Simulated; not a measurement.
# Hf_Sr (+2) in a 54-atom cell of SrO (Fm-3m), part 2 of 2

Aim: the structure, spin and electronic states of Hf_Sr in SrO (Fm-3m) with charge +2. The model is a cell of 54 host atoms with 1 Sr taken out and 1 Hf put in.

Plane-wave PAW DFT, r2SCAN; relaxation and single points of a defect supercell at fixed charge in a uniform background.

So far: The starting structure; Relaxation, r2SCAN.

### 3. Single point on the relaxed structure

Level of this step: plane-wave PAW DFT, r2SCAN; single point of a charged defect supercell on the structure relaxed with r2SCAN; PAW set soft_1.

The relaxed structure is kept and the sampling changed to a 2×2×2 shifted mesh. This run also reports how far each state near the gap is spread.

The sampling is now a 2×2×2 shifted mesh.

qp2.point/input.yaml

```yaml
crystal:
  checkpoint: "../qp2.relax.run"
  host: checkpoint
total_charge: 2
basis:
  ecutwfc: 500
  xc_grid: 2
hamiltonian:
  xc: r2scan
  pseudopotentials: { kind: paw, paw: { folder: soft_1 } }
kpoints:
  mp_grid: { grid: [2, 2, 2], shift: [0.5, 0.5, 0.5] }
scf:
  occupations: { method: fermi_dirac, width: 0.01 }
  max_iter: 100
output:
  forces: true
  eigenvalues: true
  charged_corrections:
    epsilon: 3.86
    static_epsilon: 21.43
    defect_position: [0.5, 0.5, 0.5]
  eigenstates: { localisation: true }
  populations: true
checkpoint:
  read: "../qp2.relax.run"
  write: "../qp2.point.run"
  compress: false
  write_wavefunctions: false
  write_every: 100000
```

Run with:

```
$ dft run input.yaml --threads 4 --pin off --max-ram 15073MiB --backend cpu --events-out ev --progress --plain --runs-dir out
```

Numbers of over 12 decimals in the logs are rounded to 6 here.

Log:

```text
[...]
crystal.checkpoint: the structure is that of <dir>, a `relax` run, at its step 6: its result, under r2scan at a charge of 2 e; 54 atoms read, 0 with a starting moment; crystal.structure_sha256 for this input is
[...]
Crystal: 54 atoms, lattice volume = 927.516 Å³
Basis set: ecut = 500 eV, 23505 PW (Γ), exchange–correlation on 160×160×160 points (8 copies of the dense FFT grid, shifted against one another)
Bands: 277, of which v1, the nominal top of the filled ones, is band 223 counted from 1 (222 counted from 0)
Symmetry: 1 space group operations
[...]
k-points: 4 of 8 (time reversal used)
[...]
SCF iter   1: F=—  HF=-123631.179228 eV  |F-HF|=—  |Δ(HF+E_count)|=         —  Δρ=5.27e-4  dr2=2.70e-3  dr2_τ=1.40e-4  ethr=2.63e-7  ⟨swp⟩=14.0  Hψ=10409  notcnv=0  defer=1
eigensolver tolerance schedule calibrated: the retry pair's looser diagonalisation under-reported the residual by θ = 0.57 (0.14/decade); [...]
[...]
SCF iter   2: F=—  HF=-123631.178649 eV  |F-HF|=—  |Δ(HF+E_count)|=   5.79e-4  Δρ=2.56e-4  dr2=2.90e-4  dr2_τ=1.04e-4  ethr=2.63e-7  ⟨swp⟩=2.0  Hψ=2010  notcnv=0  defer=2
[...]
SCF iter   6: F=-123631.180341 eV  HF=-123631.180341 eV  |F-HF|=1.96e-9  |Δ(HF+E_count)|=   1.65e-7  Δρ=2.45e-6  dr2=3.65e-8  dr2_τ=4.50e-9  ethr=1.16e-11  ⟨swp⟩=12.0  Hψ=6274  notcnv=0
SCF 1 converged in 6 iterations: F = -123631.180341 eV  dr2 = 3.65e-8
[...]
SCF converged after 6 iterations
Free energy (F): -123631.180341 eV
[...]
Internal energy: -123631.180341 eV  (E = F + TS)
E sigma→0 (E₀):  -123631.180341 eV
Fermi energy:    9.646698 eV
[...]
--- Forces (eV/Å), atoms counted from 1 ---
  atom   1  Sr    -0.00241289    -0.00027453     0.00953178
  atom   2  O     -0.00563014    -0.00955723    -0.00647298
  [... 6 atoms left out ...]
  atom   9  Sr     0.00157822    -0.00021674    -0.00242527
  [... 1 atom left out ...]
  atom  11  Sr     0.00646752    -0.00274819    -0.00533622
  [... 3 atoms left out ...]
  atom  15  Sr     0.00333738    -0.00474986    -0.00511916
  [... 11 atoms left out ...]
  atom  27  Hf     0.00288440    -0.00008503    -0.00419284
  [... 2 atoms left out ...]
  atom  30  O     -0.00042703    -0.00673398    -0.01377282
  [... 3 atoms left out ...]
  atom  34  O     -0.00660963    -0.01010647     0.00432970
  [... 1 atom left out ...]
  atom  36  O      0.00763834     0.00120014     0.00240868
  [... 9 atoms left out ...]
  atom  46  O     -0.01591516    -0.00284511    -0.00057328
  [... 1 atom left out ...]
  atom  48  O     -0.00023172     0.01173398    -0.00366437
  [... 3 atoms left out ...]
  atom  52  O      0.00973437    -0.00527041     0.02058859
  [... 2 atoms left out ...]
  max |Σ_I F_I| component: 4.18e-3 eV/Å
--- Charged-cell corrections in eV (Makov–Payne, q = +2.000 e, ε = 3.860 of the electrons, 21.430 with the ions) ---
[...]
E_corr1          = +2.209667  (monopole, q²α_M/2εL)
  F Makov-Payne    = n/a  (the rows are of the electrons' constant alone; dft place-levels tells what screens the charge)
[...]
--- Band table (eV) ---
[...]
[... further k-points left out ...]
--- Löwdin populations: 54 sites ---
  site symbol       q [e]
     0     Sr      8.3311
     1      O      7.3589
  [... 6 atoms left out ...]
     8     Sr      8.3190
  [... 1 atom left out ...]
    10     Sr      8.3190
  [... 3 atoms left out ...]
    14     Sr      8.3190
  [... 11 atoms left out ...]
    26     Hf     24.6931
  [... 2 atoms left out ...]
    29      O      7.1478
  [... 3 atoms left out ...]
    33      O      7.1474
  [... 1 atom left out ...]
    35      O      7.1484
  [... 9 atoms left out ...]
    45      O      7.1469
  [... 1 atom left out ...]
    47      O      7.1481
  [... 3 atoms left out ...]
    51      O      7.1470
  [... 2 atoms left out ...]
  spilling = 0.016367 (of n_electrons = 446.000000)
```

The job ended after 69 s (4 threads of Intel Xeon 6975P-C (Granite Rapids), shared host; peak memory 5.9 GiB; 3.8 min of CPU time).

Under r2SCAN at a 2×2×2 shifted mesh the largest force component on this structure is 0.02 eV/Å.

From eigenstates.tsv, first k-point; energies on the run's zero. The participation number counts the atoms that a state is spread over, of 54; bands count from 0.

```tsv
spin	band	energy (eV)	occupation	participation	largest share on	share
both	217	7.549	2.00	19.0	O54	0.08
both	218	7.551	2.00	15.8	O28	0.11
both	219	7.551	2.00	15.9	O28	0.11
both	220	7.557	2.00	16.3	O18	0.09
both	221	7.642	2.00	18.7	O54	0.07
both	222	7.642	2.00	18.7	O54	0.07
both	223	11.865	0.00	45.0	Sr41	0.04
both	224	11.865	0.00	45.1	Sr17	0.04
both	225	11.933	0.00	44.1	Sr41	0.04
both	226	12.215	0.00	49.5	Sr13	0.03
both	227	12.374	0.00	47.1	Sr3	0.03
```

Under r2SCAN at the first k-point of a 2×2×2 shifted mesh, the highest filled state is spread over 19 of 54 atoms, and the lowest empty one, 4.22 eV above it, is spread over 45 of 54 atoms.

Löwdin populations of the atoms near the centre, and their excess over far atoms of the same element, which can also hold differences between inequivalent host sites (the log counts sites from 0):

```tsv
atom	distance from the centre (Å)	electrons	excess
Hf27	0.01	24.693	-
O34	2.16	7.147	-0.218
O30	2.17	7.148	-0.218
O46	2.17	7.147	-0.218
O36	2.17	7.148	-0.217
O52	2.17	7.147	-0.218
O48	2.18	7.148	-0.217
Sr9	3.63	8.319	-0.009
```

From the caveats of place-levels on the r2SCAN run of this state at a 2×2×2 shifted mesh, each cut to its opening words:

- charge +2: how wide its charge is, is not read beside other atoms or cores, and a band state would take no correction
- charge +2: its alignment with the host at atomic sites is doubtful: the cell is too small to show whether the defect's potential has decayed: take a larger one

### 4. Outcome

```json
{"charge": "+2", "total moment": "none, the run has no spin polarisation", "energy gained in the first finished relaxation of this state as set up": "5.85 eV, from the randomly displaced start", "largest displacement from the ideal sites": "0.41 Å", "neighbours of Hf27": "O 2.17, O 2.17, O 2.17, O 2.17, O 2.17, O 2.17 Å", "move of Hf27 off its site": "0.00 Å", "highest filled state at the first k-point": "spread over 19 of 54 atoms", "lowest empty state at the first k-point": "4.22 eV above it, spread over 45 of 54 atoms"}
```

**Reading.** At charge +2 the cell relaxes by 5.85 eV from its start (a figure that depends in part on that start) in its first finished relaxation; after the last one (r2SCAN) atoms stand up to 0.41 Å from the ideal sites; at the first k-point the highest filled state is spread over 19 of 54 atoms and the lowest empty one lies 4.22 eV above it. place-levels (r2SCAN) holds charge +2 at 0 μB, and puts (+2/+1) at 3.74 eV above the valence top, with a gap of 3.80 eV. The energy fell by 5.850 eV from the randomly displaced start; against the sites as typed, O52 ends farthest off, by 0.41 Å, once the mean shift is taken out. Against a neutral run at the same places, place-levels reads the difference in charge as wide (3.66 Å where it is widest against the cell, wide from 1.55 Å); the carrier so read can be that of either run. What this leaves open: r2SCAN makes the gap too small and tends to spread out bound carriers; spin–orbit coupling, which can matter with heavy atoms, is left out.

[Logs are printed without paths, hosts, clocks, repeated set-up lines and the standing remarks that a program may print on its own settings, such as how far it seeks lower states.]

[Hosts, paths, dates, database ids (printed as entryN), source tags and the programs' standing remarks are cut or masked in the printed files.]

[A defect's name tells the site on which it was built; relaxed atoms can leave that site.]

[For some hosts the program warned that the k-mesh of the response run may be too coarse for force constants and the static dielectric constant; such warnings are not shown here.]
